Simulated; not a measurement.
# A hole started on a pair of O atoms pulled together in HfO2 (P2_1/c), part 2 of 2

Aim: find out whether an added hole stays on a pair of O atoms pulled together in HfO2 (P2_1/c) by distorting the lattice there, how its energy compares with the band edge, and how the answer depends on the level of theory. The model is a cell of 96 host atoms.

Plane-wave PAW DFT, PBE0 form with 0.202 exact exchange; relaxation of all atoms of a supercell at fixed charge in a uniform background; PAW set soft_1.

So far. Step 2 (Relaxation with the hole, PBE0 (α = 0.202)): The sizes of the moments in the atoms' spheres add to about 1.2 μB, shared by about 18 atoms in effect: the carrier has spread out.

In doubt: the hybrid run may have settled on a false gap or state (in some of the runs), so the values of those runs are not to be relied on.

**4. States in the gap, PBE0 (α = 0.202)**

Level of this step: plane-wave PAW DFT, PBE0 form with 0.202 exact exchange; single point of a supercell at fixed charge in a uniform background; PAW set soft_1.

A single point on the relaxed atoms asks for the levels and how far each is spread.

File qp1_M1_trap.hyb/input.yaml:

```yaml
crystal:
  checkpoint: "../qp1_M1_trap.hrelax.run"
  host: checkpoint
total_charge: 1
basis:
  ecutwfc: 420
  xc_grid: 2
hamiltonian:
  xc: { preset: pbe0, exx: 0.202 }
  pseudopotentials: { kind: paw, paw: { folder: soft_1 } }
kpoints:
  mp_grid: { grid: [1, 1, 1] }
magnetization:
  spin_polarized: true
  initial_magnetization: 1
  spin_locking: { lock_magnetization: hard }
scf:
  occupations: { method: fixed }
  max_iter: 80
output:
  forces: true
  charged_corrections:
    epsilon: [[5.04, 0.0, 0.14], [0.0, 5.07, 0.0], [0.14, 0.0, 4.75]]
    static_epsilon: [[20.65, 0.0, 1.35], [0.0, 18.84, 0.0], [1.35, 0.0, 15.26]]
    defect_position: [0.656041, 0.605185, 0.46519]
  eigenvalues: true
  eigenstates: { localisation: true }
  efg: {}
checkpoint:
  read: "../qp1_M1_trap.hrelax.run"
  write: "../qp1_M1_trap.hyb.run"
  compress: false
  write_wavefunctions: true
  write_every: 100000
```

Command:

```console
dft run input.yaml --threads 32 --pin off --max-ram 84787MiB --backend cuda --events-out ev --progress --plain --runs-dir out --max-vram 78GiB
```

Numbers of over 12 decimals in the logs are rounded to 6 here.

The program printed:

```text
[...]
crystal.checkpoint: the structure is that of <dir>, a `relax` run, at its step 8: its result, under {"exchange":"pbe","correlation":"pbe","exx":{"coeff":0.202,"omega":null}} at a charge of 1 e; 96 atoms read, 2 with a starting moment; [...]
Hf: output.efg is read without spin–orbit coupling, which moves field gradients at and beside such atoms by some per cent and up to a factor of two; PAW files take it under magnetization.noncollinear and magnetization.spin_orbit
[...]
device memory: the entry about to start is reckoned to put 9.6 GiB on a device that reports 168.9 GiB free (of which the cap on the GPU budget leaves the run 78.0 GiB)
GPU FFT provider: cuFFT
GPU libraries: cuBLAS 13.8.1, cuFFT 12.4.0, cuSOLVER 12.3.2
GPU matrix products: emulated (plane waves: as basis.precision tells), large ones in fixed point in workspaces of 1.00 GiB
Crystal: 96 atoms, lattice volume = 1096.995 Å³
Basis set: ecut = 420 eV, 21487 PW (Γ), exchange–correlation on 144×144×144 points (8 copies of the dense FFT grid, shifted against one another)
Bands: 730, of which v1, the nominal top of the filled ones, is band 608 counted from 1 (607 counted from 0)
Symmetry: 1 space group operations
[...]
k-points: 1
[...]
Stability of the state it starts from, as read at its close in the collinear treatment: not read, because the functional holds exact exchange (a hybrid, or Hartree-Fock), whose exchange loop this test does not read (fock_operator); its run was given moments
[...]
GPU buffer pool allocated for 373248 grid points (all kernels)
[...]
the search or the solves at the SCF's close seem to have found levels that the self-consistency loop had missed (the run counts 2). By its estimate they hold under 1e-12 electrons; where the run keeps them, the occupations were computed again with them
WARN: the filled states extend beyond the cell (their overlap across the Brillouin zone is 0.000, against 0 in a metal and nearly 1 for localised states). With one k-point a hybrid's gap, moments and forces can then be wrong. [...]
this state was not tested for a lower state beside it, because the functional holds exact exchange (a hybrid, or Hartree-Fock), whose exchange loop this test does not read (fock_operator); [...]
[...]
Magnetization: 1.0000 μB (608.0000 up, 607.0000 down)
Absolute magnetization: 1.4180 μB (∫|ρ↑−ρ↓|, with the PAW one-centre terms)
[...]
Per-site moments (μB) at R_I (Å): [(-8.142229620024628e-5, 0.840639), (-0.00299812, 0.845894), (-0.00299474, 0.845907), [... 6 left out ...]
Free energy (F): -539560.406493 eV
[...]
Internal energy: -539560.406493 eV  (E = F + TS)
E sigma→0 (E₀):  -539560.406493 eV
Fermi energy:    11.924482 (↑ 11.924482, ↓ 11.917556) eV
[...]
--- Forces (eV/Å), atoms counted from 1 ---
  atom   1  Hf     0.00803779     0.00036886     0.00249705
  atom   2  Hf     0.00590075    -0.00277602     0.00296628
  [... 4 atoms left out ...]
  [... 90 more lines of this table ...]
  max |Σ_I F_I| component: 3.16e-6 eV/Å
--- PAW observables at the nuclei: V_zz in 10²¹ V/m², potentials from the cell's mean, atoms counted from 1 ---
  [...]
F Makov-Payne    = n/a  (the rows are of the electrons' constant alone; dft place-levels tells what screens the charge)
[...]
--- Band table (eV) ---
[...]
```

Run time: 21 s. Hardware: 1 × NVIDIA GB200 with 32 threads of Arm Neoverse V2, shared host; peak memory 3 GiB.

Reading the cycles: dr2 is the Hartree energy of the density residual (eV), the measure of convergence; HF is the Harris–Foulkes estimate of the energy, which meets the free energy F at convergence.

States next to the filling edge at the first k-point, on the run's own zero (eigenstates.tsv). The participation number counts the atoms that a state is spread over, of 96; bands count from 0.

```csv
spin,band,energy (eV),occupation,participation,largest share on,share
down,601,11.554,1.00,30.9,O96,0.06
down,602,11.554,1.00,31.0,O11,0.06
down,603,11.604,1.00,21.8,O46,0.07
down,604,11.604,1.00,21.8,O23,0.07
down,605,11.757,1.00,68.9,O95,0.02
down,606,11.918,1.00,18.2,O24,0.06
down,607,12.876,0.00,17.9,O22,0.06
down,608,17.978,0.00,73.6,Hf15,0.02
down,609,18.357,0.00,70.0,Hf51,0.02
down,610,18.357,0.00,70.0,Hf50,0.02
down,611,18.465,0.00,72.2,Hf38,0.02
up,602,11.446,1.00,44.7,O36,0.03
up,603,11.446,1.00,44.7,O8,0.03
up,604,11.472,1.00,34.2,O24,0.04
up,605,11.664,1.00,19.4,O10,0.06
up,606,11.738,1.00,68.9,O95,0.02
up,607,11.925,1.00,19.1,O24,0.06
up,608,17.986,0.00,73.6,Hf15,0.02
up,609,18.362,0.00,69.4,Hf51,0.02
up,610,18.362,0.00,69.4,Hf50,0.02
up,611,18.473,0.00,72.3,Hf1,0.02
up,612,18.539,0.00,70.7,Hf38,0.02
```

Under PBE0 form with 0.202 exact exchange at the zone centre alone, the highest filled state is spin up, spread over 19 of 96 atoms, and the lowest empty one, 0.95 eV above it, is spin down, spread over 18 of 96 atoms.

Uncorrected and at zero smearing, the relaxed cell lies 0.10 eV below the carrier in the undistorted cell.

No level is given here: the program refused to align this charged cell with the host.

**5. Relaxing again with PBEsol**

The relaxed structure is now handed to a plain semilocal functional and relaxed again, to see what is left without exact exchange or U. The start is the structure of PBE0 (α = 0.202), where the carrier had already spread, so this step is a weak test of trapping.

File qp1_M1_trap.semirelax/input.yaml:

```yaml
crystal:
  checkpoint: "../qp1_M1_trap.hrelax.run"
  host: checkpoint
total_charge: 1
basis:
  ecutwfc: 420
  xc_grid: 2
hamiltonian:
  xc: pbesol
  pseudopotentials: { kind: paw, paw: { folder: soft_1 }, xc_functional: pbe }
kpoints:
  mp_grid: { grid: [1, 1, 1] }
magnetization:
  spin_polarized: true
  initial_magnetization: 1
  spin_locking: { lock_magnetization: hard }
scf:
  occupations: { method: fermi_dirac, width: 0.01 }
  max_iter: 80
output:
  forces: true
  charged_corrections:
    epsilon: [[5.04, 0.0, 0.14], [0.0, 5.07, 0.0], [0.14, 0.0, 4.75]]
    static_epsilon: [[20.65, 0.0, 1.35], [0.0, 18.84, 0.0], [1.35, 0.0, 15.26]]
    defect_position: [0.656041, 0.605185, 0.46519]
relax:
  f_tol: 0.02
  max_steps: 60
  escape_saddle: false
checkpoint:
  read: "../qp1_M1_trap.hrelax.run"
  write: "../qp1_M1_trap.semirelax.run"
  compress: false
  write_wavefunctions: true
  write_every: 100000
```

It took 5.2 s on 1 × NVIDIA GB200 with 32 threads; peak memory 2.3 GiB.

The relaxation took 4 steps and gained 0.04 eV.

From the single point at the end of this step. The sizes of the moments in the atoms' spheres add to about 1.1 μB, shared by more than 30 atoms in effect: the carrier has spread out.

No level is given here: the program refused to align this charged cell with the host.

**6. All levels of theory side by side**

```csv
level of theory,atoms,atoms that share the moment,localised,time for the trial state
PBE0 (α = 0.202) †,relaxed,about 18,no,2.1 min
PBEsol,relaxed,more than 30,no,11 s
```

† Here the hybrid relaxation or its single point carries a warning about the state that it reached (a narrow gap in its semilocal warm-up or between frontier levels), so a lower state with the carrier may exist.

**7. Outcome**

| Item | Value |
| --- | --- |
| carrier localised (PBEsol) | no |
| state found, lowest state in doubt (PBE0 (α = 0.202)) | spread out |

**Reading.** With PBE0 (α = 0.202) the hole did not stay localised from this start: it is shared by about 18 of the 96 atoms in effect. The hybrid relaxation or its single point carries a warning about the state that it reached (a narrow gap in its semilocal warm-up or between frontier levels), so a lower state with the carrier may exist; the numbers describe the state found. It spreads at every relaxed level of theory in the table. Semilocal functionals favour spread carriers, so their answer alone decides nothing. A relaxation step took 13 s with PBE0 (α = 0.202) and 1.3 s with PBEsol. The point with the carrier in the undistorted cell ran without the search for lower states. One trial site was relaxed, so another site or form can lie lower. Limits: sampling at the zone centre alone can move energies of charged and open-shell states by tenths of an eV or more in cells of this size; spin–orbit coupling, which can matter with heavy atoms, is left out.

[Logs are printed without paths, hosts, clocks, repeated set-up lines and the standing remarks that a program may print on its own settings, such as how far it seeks lower states.]

[Hosts, paths, dates, database ids (printed as entryN), source tags and the programs' standing remarks are cut or masked in the printed files.]

[For some hosts the program warned that the k-mesh of the response run may be too coarse for force constants and the static dielectric constant; such warnings are not shown here.]
